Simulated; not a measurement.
## KZnF3 (Pm-3m): V_Zn, q = 0

Aim: the structure, spin and electronic states of V_Zn in KZnF3 (Pm-3m) with charge 0. The model is a cell of 40 host atoms with 1 Zn taken out.

Main program and level: unnamed code; plane-wave PAW DFT, PBEsol; relaxation and single points of a defect supercell.

### Step 1. Starting point

The cell holds 39 atoms: 8 K, 7 Zn and 24 F. Its edges and angles: a = 8.104 Å, b = 8.104 Å, c = 8.104 Å, α = 90.0°, β = 90.0°, γ = 90.0°. It derives from KZnF3 (space group Pm-3m). Nearest the centre at fractional (0.750, 0.250, 0.250): F22 at 2.03 Å, F29 at 2.03 Å, F23 at 2.03 Å, F24 at 2.03 Å, F33 at 2.03 Å, F3 at 2.03 Å, K30 at 3.51 Å, K21 at 3.51 Å.

Known beforehand: the electronic dielectric constant, 2.43, and the static one, 9.94, computed on the host (DFPT, PBEsol).

The cell's shortest repeat is 8.1 Å.

### Step 2. Geometry, PBEsol

Random displacements of about 0.03 Å break the site symmetry at the start, so that the relaxation can reach a distorted minimum if there is one. Forces are taken at one point at (¼, ¼, ¼).

A first try with fixed occupations did not converge (100 cycles in all, 28 s). This run has a Fermi–Dirac width of 0.01 eV.

File q0.relax_smeared/input.yaml:

```yaml
crystal:
  lattice:
    - [8.10382899, 0.0, 0.0]
    - [0.0, 8.10382899, 0.0]
    - [0.0, 0.0, 8.10382899]
  atoms:
    - { symbol: K, position: [0.0, 0.0, 0.0] }
    - { symbol: Zn, position: [0.25, 0.25, 0.25] }
    - { symbol: F, position: [0.0, 0.25, 0.25] }
    - { symbol: F, position: [0.25, 0.0, 0.25] }
    - { symbol: F, position: [0.25, 0.25, 0.0] }
    - { symbol: K, position: [0.0, 0.0, 0.5] }
    - { symbol: Zn, position: [0.25, 0.25, 0.75] }
    - { symbol: F, position: [0.0, 0.25, 0.75] }
    - { symbol: F, position: [0.25, 0.0, 0.75] }
    - { symbol: F, position: [0.25, 0.25, 0.5] }
    - { symbol: K, position: [0.0, 0.5, 0.0] }
    - { symbol: Zn, position: [0.25, 0.75, 0.25] }
    - { symbol: F, position: [0.0, 0.75, 0.25] }
    - { symbol: F, position: [0.25, 0.5, 0.25] }
    - { symbol: F, position: [0.25, 0.75, 0.0] }
    - { symbol: K, position: [0.0, 0.5, 0.5] }
    - { symbol: Zn, position: [0.25, 0.75, 0.75] }
    - { symbol: F, position: [0.0, 0.75, 0.75] }
    - { symbol: F, position: [0.25, 0.5, 0.75] }
    - { symbol: F, position: [0.25, 0.75, 0.5] }
    - { symbol: K, position: [0.5, 0.0, 0.0] }
    - { symbol: F, position: [0.5, 0.25, 0.25] }
    - { symbol: F, position: [0.75, 0.0, 0.25] }
    - { symbol: F, position: [0.75, 0.25, 0.0] }
    - { symbol: K, position: [0.5, 0.0, 0.5] }
    - { symbol: Zn, position: [0.75, 0.25, 0.75] }
    - { symbol: F, position: [0.5, 0.25, 0.75] }
    - { symbol: F, position: [0.75, 0.0, 0.75] }
    - { symbol: F, position: [0.75, 0.25, 0.5] }
    - { symbol: K, position: [0.5, 0.5, 0.0] }
    - { symbol: Zn, position: [0.75, 0.75, 0.25] }
    - { symbol: F, position: [0.5, 0.75, 0.25] }
    - { symbol: F, position: [0.75, 0.5, 0.25] }
    - { symbol: F, position: [0.75, 0.75, 0.0] }
    - { symbol: K, position: [0.5, 0.5, 0.5] }
    - { symbol: Zn, position: [0.75, 0.75, 0.75] }
    - { symbol: F, position: [0.5, 0.75, 0.75] }
    - { symbol: F, position: [0.75, 0.5, 0.75] }
    - { symbol: F, position: [0.75, 0.75, 0.5] }
  host:
    repeats: [2, 2, 2]
    atoms:
      - { symbol: K, position: [0.0, 0.0, 0.0] }
      - { symbol: Zn, position: [0.5, 0.5, 0.5] }
      - { symbol: F, position: [0.0, 0.5, 0.5] }
      - { symbol: F, position: [0.5, 0.0, 0.5] }
      - { symbol: F, position: [0.5, 0.5, 0.0] }
basis:
  ecutwfc: 420
  xc_grid: 2
hamiltonian:
  xc: pbesol
kpoints:
  mp_grid: { grid: [1, 1, 1], shift: [0.25, 0.25, 0.25] }
scf:
  occupations: { method: fermi_dirac, width: 0.01 }
  max_iter: 100
output:
  forces: true
  charged_corrections:
    epsilon: 2.43
    static_epsilon: 9.94
    defect_position: [0.75, 0.25, 0.25]
relax:
  f_tol: 0.03
  max_steps: 80
  random_displacement: { amplitude: 0.03, seed: 3603 }
checkpoint:
  write: "../q0.relax_smeared.run"
  compress: false
  write_wavefunctions: true
  write_every: 100000
```

Run with:

```bash
dft run input.yaml --threads 4 --pin off --max-ram 6594MiB --backend cpu --events-out ev --progress --plain --runs-dir out
```

Numbers of over 12 decimals in the logs are rounded to 6 here.

The program printed:

```text
[... repeated set-up lines and file paths are left out, and long positions are rounded to six places ...]
Engine: dft, aarch64-unknown-linux-gnu
Pseudopotentials: kind: paw
Pseudopotential: K, paw, valence charge 9, recommended cutoff 420 eV (normal), K.paw
Pseudopotential: Zn, paw, valence charge 12, recommended cutoff 420 eV (normal), Zn.paw
Pseudopotential: F, paw, valence charge 7, recommended cutoff 420 eV (normal), F.paw
Functional definition: PBEsol
  exchange = pbesol_x
  correlation = pbesol_c
Crystal: 39 atoms, lattice volume = 532.195 Å³
Basis set: ecut = 420 eV, 10395 PW (Γ), exchange–correlation on 120×120×120 points (8 copies of the dense FFT grid, shifted against one another)
Bands: 201, of which v1, the nominal top of the filled ones, is band 162 counted from 1 (161 counted from 0)
Symmetry: 1 space group operations
k-points: 1
Non-local potential: K, projectors of the file, l = 0: 3, l = 1: 2, l = 2: 2
Non-local potential: Zn, projectors of the file, l = 0: 2, l = 1: 2, l = 2: 3, l = 3: 1
Non-local potential: F, projectors of the file, l = 0: 2, l = 1: 2, l = 2: 1
PAW form: soft (Blöchl's): semilocal exchange-correlation on the pseudo side does not see the compensation charge
PAW frozen core: K, regenerated for the run's functional, and the local potential with it (the file was generated under x = pbe(κ = 0.804, μ = 0.219515), c = pbe(β = 0.066725))
PAW frozen core: Zn, regenerated for the run's functional, and the local potential with it (the file was generated under x = pbe(κ = 0.804, μ = 0.219515), c = pbe(β = 0.066725))
PAW frozen core: F, regenerated for the run's functional, and the local potential with it (the file was generated under x = pbe(κ = 0.804, μ = 0.219515), c = pbe(β = 0.066725))
PAW one-centre angular grid: K, 110 points (default); XC on 64 Gauss nodes
PAW one-centre angular grid: Zn, 590 points (default); XC on 64 Gauss nodes
PAW one-centre angular grid: F, 110 points (default); XC on 64 Gauss nodes
Initial density: superposition of atomic densities (neutral atoms: chi_scale 0, normalization atom), corrected by the library's trained network
Initial wavefunctions: pseudopotential atomic-orbital guess
Functional: x = pbesol(κ = 0.804, μ = 0.123457), c = pbesol(β = 0.046)
SCF iter   1: F=—  HF=-54332.714016 eV  |F-HF|=—  |Δ(HF+E_count)|=         —  Δρ=2.64e-2  dr2=3.03e0  ethr=1.77e-3  ⟨swp⟩=6.0  Hψ=855  notcnv=0  defer=12
preconditioner: auto → LDOS  [insulator: Δε(μ)=0.045 eV  Ē_g=16.986 eV  σ=0.010 eV  W_gap=0.81  n_scr=146 (ndim 8)  ℏωp=29.0 eV  f_vac=0.057  D(μ)=34.02/eV (n_scr^D=364)  ε∞_Penn≈3.9  β→1.0]
SCF iter   2: F=—  HF=-54332.549206 eV  |F-HF|=—  |Δ(HF+E_count)|=   1.65e-1  Δρ=2.34e-2  dr2=1.75e0  ethr=9.36e-4  ⟨swp⟩=2.0  Hψ=389  notcnv=0  defer=31
SCF iter   3: F=—  HF=-54332.315521 eV  |F-HF|=—  |Δ(HF+E_count)|=   2.34e-1  Δρ=1.07e-2  dr2=6.56e-1  ethr=5.41e-4  ⟨swp⟩=2.0  Hψ=284  notcnv=0  defer=31
SCF iter   4: F=—  HF=-54332.299617 eV  |F-HF|=—  |Δ(HF+E_count)|=   1.59e-2  Δρ=8.33e-3  dr2=3.74e-1  ethr=2.02e-4  ⟨swp⟩=1.0  Hψ=232  notcnv=0  defer=31
SCF iter   5: F=—  HF=-54332.281852 eV  |F-HF|=—  |Δ(HF+E_count)|=   1.78e-2  Δρ=7.05e-3  dr2=2.73e-1  ethr=1.15e-4  ⟨swp⟩=2.0  Hψ=177  notcnv=0  defer=31
SCF iter   6: F=—  HF=-54332.267954 eV  |F-HF|=—  |Δ(HF+E_count)|=   1.39e-2  Δρ=7.04e-3  dr2=2.44e-1  ethr=8.42e-5  ⟨swp⟩=2.0  Hψ=177  notcnv=0  defer=31
SCF iter   7: F=—  HF=-54332.243378 eV  |F-HF|=—  |Δ(HF+E_count)|=   2.46e-2  Δρ=5.13e-3  dr2=1.37e-1  ethr=7.53e-5  ⟨swp⟩=2.0  Hψ=177  notcnv=0  defer=31
SCF iter   8: F=—  HF=-54332.231551 eV  |F-HF|=—  |Δ(HF+E_count)|=   1.18e-2  Δρ=4.87e-3  dr2=1.24e-1  ethr=4.24e-5  ⟨swp⟩=2.0  Hψ=239  notcnv=0  defer=31
SCF iter   9: F=—  HF=-54332.227863 eV  |F-HF|=—  |Δ(HF+E_count)|=   3.69e-3  Δρ=2.48e-3  dr2=2.53e-2  ethr=3.82e-5  ⟨swp⟩=2.0  Hψ=177  notcnv=0  defer=31
SCF iter  10: F=—  HF=-54332.225832 eV  |F-HF|=—  |Δ(HF+E_count)|=   2.03e-3  Δρ=2.12e-3  dr2=2.24e-2  ethr=7.81e-6  ⟨swp⟩=2.0  Hψ=275  notcnv=0  defer=31
SCF iter  11: F=—  HF=-54332.225374 eV  |F-HF|=—  |Δ(HF+E_count)|=   4.59e-4  Δρ=1.73e-3  dr2=1.39e-2  ethr=6.92e-6  ⟨swp⟩=2.0  Hψ=171  notcnv=0  defer=31
SCF iter  12: F=—  HF=-54332.224823 eV  |F-HF|=—  |Δ(HF+E_count)|=   5.50e-4  Δρ=1.61e-3  dr2=1.15e-2  ethr=4.28e-6  ⟨swp⟩=2.0  Hψ=171  notcnv=0  defer=31
SCF iter  13: F=—  HF=-54332.223700 eV  |F-HF|=—  |Δ(HF+E_count)|=   1.12e-3  Δρ=1.28e-3  dr2=8.70e-3  ethr=3.56e-6  ⟨swp⟩=2.0  Hψ=252  notcnv=0  defer=31
SCF iter  14: F=—  HF=-54332.223984 eV  |F-HF|=—  |Δ(HF+E_count)|=   2.84e-4  Δρ=1.10e-3  dr2=5.99e-3  ethr=2.69e-6  ⟨swp⟩=1.0  Hψ=170  notcnv=0  defer=31
SCF iter  15: F=—  HF=-54332.223807 eV  |F-HF|=—  |Δ(HF+E_count)|=   1.78e-4  Δρ=9.57e-4  dr2=4.87e-3  ethr=1.85e-6  ⟨swp⟩=1.0  Hψ=170  notcnv=0  defer=31
SCF iter  16: F=—  HF=-54332.223488 eV  |F-HF|=—  |Δ(HF+E_count)|=   3.18e-4  Δρ=7.48e-4  dr2=3.32e-3  ethr=1.50e-6  ⟨swp⟩=1.0  Hψ=170  notcnv=0  defer=31
SCF iter  17: F=—  HF=-54332.223392 eV  |F-HF|=—  |Δ(HF+E_count)|=   9.64e-5  Δρ=6.71e-4  dr2=2.56e-3  ethr=1.03e-6  ⟨swp⟩=1.0  Hψ=170  notcnv=0  defer=31
SCF iter  18: F=—  HF=-54332.223265 eV  |F-HF|=—  |Δ(HF+E_count)|=   1.27e-4  Δρ=5.38e-4  dr2=1.73e-3  ethr=7.89e-7  ⟨swp⟩=1.0  Hψ=232  notcnv=0  defer=31
SCF iter  19: F=—  HF=-54332.223130 eV  |F-HF|=—  |Δ(HF+E_count)|=   1.35e-4  Δρ=3.52e-4  dr2=6.73e-4  ethr=5.33e-7  ⟨swp⟩=1.0  Hψ=170  notcnv=0  defer=31
SCF iter  20: F=—  HF=-54332.223040 eV  |F-HF|=—  |Δ(HF+E_count)|=   8.96e-5  Δρ=1.74e-4  dr2=1.37e-4  ethr=2.08e-7  ⟨swp⟩=2.0  Hψ=271  notcnv=0  defer=31
SCF iter  21: F=—  HF=-54332.223033 eV  |F-HF|=—  |Δ(HF+E_count)|=   6.95e-6  Δρ=1.07e-4  dr2=5.50e-5  ethr=4.22e-8  ⟨swp⟩=2.0  Hψ=267  notcnv=0  defer=31
SCF iter  22: F=-54332.223015 eV  HF=-54332.223031 eV  |F-HF|=1.61e-5  |Δ(HF+E_count)|=   2.29e-6  Δρ=6.56e-5  dr2=2.06e-5  ethr=6.94e-9  ⟨swp⟩=2.0  Hψ=537  notcnv=0
SCF 1 converged in 22 iterations: F = -54332.223015 eV  dr2 = 2.06e-5
  greatest PAW one-centre occupation: 0.994 electrons in one spin orbital (limit 2), on the Zn atom at site 30 (counted from 0), in its partial waves of l = 2
relax step   1: F+E_penalty+E_count = -54332.22301489 eV  Δ(F+E_penalty+E_count) = +0.000e0 eV  max|allowed force component| = 1.680e0 eV/Å  Δτ_max = 0.0000 Å  (22 SCF iters, dr2 threshold 2.25e-5 eV, accepted)
[... the SCF cycles and remarks between the steps are left out from here to the last step ...]
relax step   2: F+E_penalty+E_count = -54333.22505982 eV  Δ(F+E_penalty+E_count) = -1.002e0 eV  max|allowed force component| = 1.079e0 eV/Å  Δτ_max = 0.1950 Å  (28 SCF iters, dr2 threshold 1.00e-4 eV, accepted)
[...]
SCF iter   2: F=—  HF=-54333.623260 eV  |F-HF|=—  |Δ(HF+E_count)|=   2.20e-4  Δρ=1.60e-5  dr2=8.81e-7  ethr=2.36e-10  ⟨swp⟩=2.0  Hψ=325  notcnv=0  defer=31
SCF iter   3: F=—  HF=-54333.623260 eV  |F-HF|=—  |Δ(HF+E_count)|=   6.27e-8  Δρ=1.21e-5  dr2=6.02e-7  ethr=2.36e-10  ⟨swp⟩=2.0  Hψ=172  notcnv=0  defer=31
SCF iter   4: F=—  HF=-54333.623260 eV  |F-HF|=—  |Δ(HF+E_count)|=   2.74e-8  Δρ=1.24e-5  dr2=6.63e-7  ethr=1.86e-10  ⟨swp⟩=1.0  Hψ=170  notcnv=0  defer=31
SCF iter   5: F=—  HF=-54333.623260 eV  |F-HF|=—  |Δ(HF+E_count)|=   6.22e-8  Δρ=1.02e-5  dr2=4.54e-7  ethr=1.86e-10  ⟨swp⟩=1.0  Hψ=170  notcnv=0  defer=31
SCF iter   6: F=—  HF=-54333.623260 eV  |F-HF|=—  |Δ(HF+E_count)|=   2.42e-8  Δρ=8.74e-6  dr2=2.93e-7  ethr=1.40e-10  ⟨swp⟩=1.0  Hψ=170  notcnv=0  defer=31
SCF iter   7: F=—  HF=-54333.623260 eV  |F-HF|=—  |Δ(HF+E_count)|=   3.16e-8  Δρ=7.22e-6  dr2=1.78e-7  ethr=9.06e-11  ⟨swp⟩=1.0  Hψ=170  notcnv=0  defer=31
SCF iter   8: F=—  HF=-54333.623260 eV  |F-HF|=—  |Δ(HF+E_count)|=   6.59e-9  Δρ=5.76e-6  dr2=1.81e-7  ethr=5.51e-11  ⟨swp⟩=2.0  Hψ=277  notcnv=0  defer=31
SCF iter   9: F=—  HF=-54333.623260 eV  |F-HF|=—  |Δ(HF+E_count)|=   1.74e-9  Δρ=4.92e-6  dr2=1.25e-7  ethr=5.51e-11  ⟨swp⟩=1.0  Hψ=170  notcnv=0  defer=31
SCF iter  10: F=-54333.623260 eV  HF=-54333.623260 eV  |F-HF|=6.08e-8  |Δ(HF+E_count)|=   9.39e-9  Δρ=3.72e-6  dr2=6.18e-8  ethr=3.09e-11  ⟨swp⟩=3.0  Hψ=507  notcnv=0
SCF 5 converged in 10 iterations: F = -54333.623260 eV  dr2 = 6.18e-8
relax step   5: F+E_penalty+E_count = -54333.62326012 eV  Δ(F+E_penalty+E_count) = -4.203e-7 eV  max|allowed force component| = 2.236e-2 eV/Å  Δτ_max = 0.0000 Å  (10 SCF iters, accepted)
NSCF: frozen V_eff on 1 k-points
the band table was solved once a step of the walk had ended and its energy, with any forces and stress, was formed, with the checks that follow a solve (870 applications of the Hamiltonian). They found nothing against the state; [...]
SCF converged after 10 iterations
Free energy (F): -54333.623260 eV
Harris-Foulkes:  -54333.623260 eV  (|F-HF|=6.08e-8)
Internal energy: -54333.595534 eV  (E = F + TS)
E sigma→0 (E₀):  -54333.609397 eV
Entropy (-TS):   -0.027726 eV (-0.711 meV/atom)
Fermi energy:    3.147468 eV
--- Per-component energies (eV) ---
  E_band       = -1441.253671
  E_kinetic    = 7890.595666
  E_local      = -31752.430987  (includes V_loc(G=0)·N_el)
  E_nonlocal   = 6228.758634
  E_hartree    = 12466.385726
  E_xc         = -3898.299324
  E_vxc        = -4103.802608  (∫ρ·V_xc dr)
  E_paw        = -23308.214675  (= ΣΔE_a)
  E_vpaw       = -4637.176485  (= ΣTr[D̂ρ^β])
  E_aug_tail   = 0.045714  (compensation charges beyond the density's cutoff)
  E_ewald      = -21967.899478
  E_core_change = 7.463189  (= ΣΔE_core)
  E_smearing   = -0.027726  (= −TS)
  E_closure    = -0.000000  (closes the sum)
  Σ components = -54333.623260   (vs F -54333.623260, Δ=0.00e0)
--- Forces (eV/Å), atoms counted from 1 ---
  atom   1  K      0.00281339    -0.00284900    -0.00173357
  atom   2  Zn     0.00084811    -0.00043803    -0.00230022
  atom   3  F     -0.00148132     0.01072221     0.00718156
  atom   4  F      0.00348133    -0.00563512     0.01261959
  atom   5  F      0.00350077     0.01016737    -0.00482558
  atom   6  K      0.00198372    -0.00458162     0.00026512
  atom   7  Zn    -0.00011237    -0.00040278    -0.00046665
  atom   8  F      0.00475392    -0.00797106    -0.00333507
  atom   9  F     -0.00358013     0.02236182    -0.00280949
  atom  10  F     -0.00471098    -0.01013599     0.00665132
  atom  11  K      0.00424609     0.00355666    -0.00235344
  atom  12  Zn     0.00083527     0.00278117     0.00173604
  atom  13  F      0.00438464    -0.00446763    -0.00537047
  atom  14  F     -0.00391478     0.00443642    -0.01328828
  atom  15  F     -0.00294087    -0.00113345     0.02133164
  atom  16  K     -0.00023363     0.00129958    -0.00049733
  atom  17  Zn    -0.00169825    -0.00060043     0.00037311
  atom  18  F     -0.02151218     0.00244271     0.00166994
  atom  19  F      0.00287756    -0.02027112     0.00108381
  atom  20  F      0.00237241     0.00263314    -0.02110383
  atom  21  K      0.00063395    -0.00016324     0.00115015
  atom  22  F      0.00142568    -0.00940074    -0.00814391
  atom  23  F     -0.00858299     0.00378135    -0.01241812
  atom  24  F     -0.00940347    -0.01331393     0.00316143
  atom  25  K     -0.00314027    -0.00484695     0.00171206
  atom  26  Zn     0.00162915    -0.00096719     0.00144159
  atom  27  F     -0.00381709     0.00622062     0.00468180
  atom  28  F      0.00631921    -0.00439973     0.00397091
  atom  29  F      0.00427943     0.01030465    -0.00222723
  atom  30  K     -0.00227935     0.00290428    -0.00143743
  atom  31  Zn     0.00202388     0.00114821    -0.00078269
  atom  32  F     -0.00486147     0.00382354     0.00705852
  atom  33  F      0.00854085    -0.00241599     0.01251761
  atom  34  F      0.00588326     0.00453835    -0.00530595
  atom  35  K     -0.00276658     0.00270196     0.00224917
  atom  36  Zn     0.00189064     0.00157299    -0.00067303
  atom  37  F      0.02231521    -0.00207001    -0.00273675
  atom  38  F     -0.00690466     0.00571753    -0.00528317
  atom  39  F     -0.00509828    -0.00704932     0.00623439
  max |Σ_I F_I| component: 2.47e-6 eV/Å
--- Band table (eV) ---
  k-point 0: bands = ["-23.1379", "-23.1207", "-23.1203", "-23.1197", [... 193 left out ...] "14.7335", "14.7780", "14.7822", "14.8604"]
--- Relaxed structure (5 steps of the walk, 5 accepted, 0 SCFs on fresh bases) ---
  F+E_penalty+E_count = -54333.62326012 eV   max|allowed force component| = 2.236e-2 eV/Å
  atoms:
    - { symbol: K, position: [-0.011046, 0.010500, 0.010651] }
    - { symbol: Zn, position: [0.249573, 0.249924, 0.250262] }
    - { symbol: F, position: [0.021748, 0.250273, 0.250884] }
    - { symbol: F, position: [0.249556, -0.004066, 0.249369] }
    - { symbol: F, position: [0.249449, 0.251395, -0.003743] }
    - { symbol: K, position: [-0.010795, 0.010428, 0.489894] }
    - { symbol: Zn, position: [0.249604, 0.249971, 0.750243] }
    - { symbol: F, position: [0.003621, 0.249229, 0.750448] }
    - { symbol: F, position: [0.250230, -0.000636, 0.751715] }
    - { symbol: F, position: [0.249815, 0.248474, 0.504206] }
    - { symbol: K, position: [-0.010996, 0.489473, 0.010822] }
    - { symbol: Zn, position: [0.249523, 0.749906, 0.250176] }
    - { symbol: F, position: [0.003532, 0.750264, 0.249657] }
    - { symbol: F, position: [0.249568, 0.503914, 0.251127] }
    - { symbol: F, position: [0.249774, 0.748735, -0.000384] }
    - { symbol: K, position: [-0.010317, 0.489917, 0.490334] }
    - { symbol: Zn, position: [0.249576, 0.749951, 0.750204] }
    - { symbol: F, position: [0.000139, 0.750015, 0.749863] }
    - { symbol: F, position: [0.249002, 0.500525, 0.748849] }
    - { symbol: F, position: [0.249348, 0.750998, 0.500796] }
    - { symbol: K, position: [0.509477, 0.010021, 0.010046] }
    - { symbol: F, position: [0.477407, 0.249549, 0.249627] }
    - { symbol: F, position: [0.748896, -0.022225, 0.249835] }
    - { symbol: F, position: [0.748965, 0.249744, -0.022021] }
    - { symbol: K, position: [0.510113, 0.010579, 0.489635] }
    - { symbol: Zn, position: [0.749601, 0.250044, 0.750161] }
    - { symbol: F, position: [0.495609, 0.250830, 0.749852] }
    - { symbol: F, position: [0.749907, -0.003971, 0.750126] }
    - { symbol: F, position: [0.750473, 0.250448, 0.522347] }
    - { symbol: K, position: [0.509935, 0.489574, 0.010607] }
    - { symbol: Zn, position: [0.749501, 0.749969, 0.250228] }
    - { symbol: F, position: [0.495531, 0.749659, 0.250644] }
    - { symbol: F, position: [0.750180, 0.522160, 0.250608] }
    - { symbol: F, position: [0.750216, 0.749854, -0.003769] }
    - { symbol: K, position: [0.510149, 0.489479, 0.489757] }
    - { symbol: Zn, position: [0.749530, 0.749995, 0.750224] }
    - { symbol: F, position: [0.498969, 0.749931, 0.750614] }
    - { symbol: F, position: [0.749249, 0.504006, 0.750325] }
    - { symbol: F, position: [0.748800, 0.750269, 0.504198] }
```

Elapsed: 55 s, on 4 threads of Arm Neoverse V1, shared host; peak memory 0.95 GiB.

Step by step:

```
step  energy less that of the first step (eV)  largest force component (eV/Å)
   1                                   0.0000                          1.6797
   2                                  -1.0020                          1.0789
   3                                  -1.3779                          0.1518
   4                                  -1.4002                          0.0225
   5                                  -1.4002                          0.0224
```

The atoms that moved most (Å, from the sites as typed, ahead of the random displacement, the mean shift of all atoms taken out):

```
atom      dx      dy      dz  length
 F24  -0.005  -0.002  -0.180   0.180
 F23  -0.006  -0.180  -0.003   0.180
 F33   0.005   0.180   0.003   0.180
  F3   0.180   0.002   0.005   0.180
 F22  -0.180  -0.003  -0.005   0.180
 F29   0.007   0.004   0.179   0.180
 K25   0.085   0.086  -0.086   0.148
 K11  -0.086  -0.085   0.086   0.148
```

The relaxed structure:

```xyz
39
Lattice="8.1038 0.0000 0.0000 0.0000 8.1038 0.0000 0.0000 0.0000 8.1038" Properties=species:S:1:pos:R:3 pbc="T T T"
K    -0.0895    0.0851    0.0863
Zn    2.0225    2.0253    2.0281
F     0.1762    2.0282    2.0331
F     2.0224   -0.0330    2.0208
F     2.0215    2.0373   -0.0303
K    -0.0875    0.0845    3.9700
Zn    2.0228    2.0257    6.0798
F     0.0293    2.0197    6.0815
F     2.0278   -0.0052    6.0918
F     2.0245    2.0136    4.0860
K    -0.0891    3.9666    0.0877
Zn    2.0221    6.0771    2.0274
F     0.0286    6.0800    2.0232
F     2.0225    4.0836    2.0351
F     2.0241    6.0676   -0.0031
K    -0.0836    3.9702    3.9736
Zn    2.0225    6.0775    6.0795
F     0.0011    6.0780    6.0768
F     2.0179    4.0562    6.0685
F     2.0207    6.0860    4.0584
K     4.1287    0.0812    0.0814
F     3.8688    2.0223    2.0229
F     6.0689   -0.1801    2.0246
F     6.0695    2.0239   -0.1785
K     4.1339    0.0857    3.9679
Zn    6.0746    2.0263    6.0792
F     4.0163    2.0327    6.0767
F     6.0771   -0.0322    6.0789
F     6.0817    2.0296    4.2330
K     4.1324    3.9674    0.0860
Zn    6.0738    6.0776    2.0278
F     4.0157    6.0751    2.0312
F     6.0793    4.2315    2.0309
F     6.0796    6.0767   -0.0305
K     4.1342    3.9667    3.9689
Zn    6.0741    6.0778    6.0797
F     4.0436    6.0773    6.0829
F     6.0718    4.0844    6.0805
F     6.0681    6.0800    4.0859
```

The largest force component ends at 0.0224 eV/Å, within the tolerance of 0.03 eV/Å. The energy fell by 1.40 eV, counted from the randomly displaced start.

Neighbours of the ideal centre at the end:

```
atom  distance (Å)
  F3         2.202
 F24         2.204
 F33         2.206
 F23         2.206
 F29         2.207
 F22         2.209
 K11         3.358
  K1         3.358
  K6         3.362
 K25         3.364
 K30         3.364
 K35         3.364
 K16         3.368
 K21         3.371
```

(Continued in part 2 of 2.)

[Logs are printed without paths, hosts, clocks, repeated set-up lines and the standing remarks that a program may print on its own settings, such as how far it seeks lower states.]

[Hosts, paths, dates, database ids (printed as entryN), source tags and the programs' standing remarks are cut or masked in the printed files.]

[A defect's name tells the site on which it was built; relaxed atoms can leave that site.]

[For some hosts the program warned that the k-mesh of the response run may be too coarse for force constants and the static dielectric constant; such warnings are not shown here.]
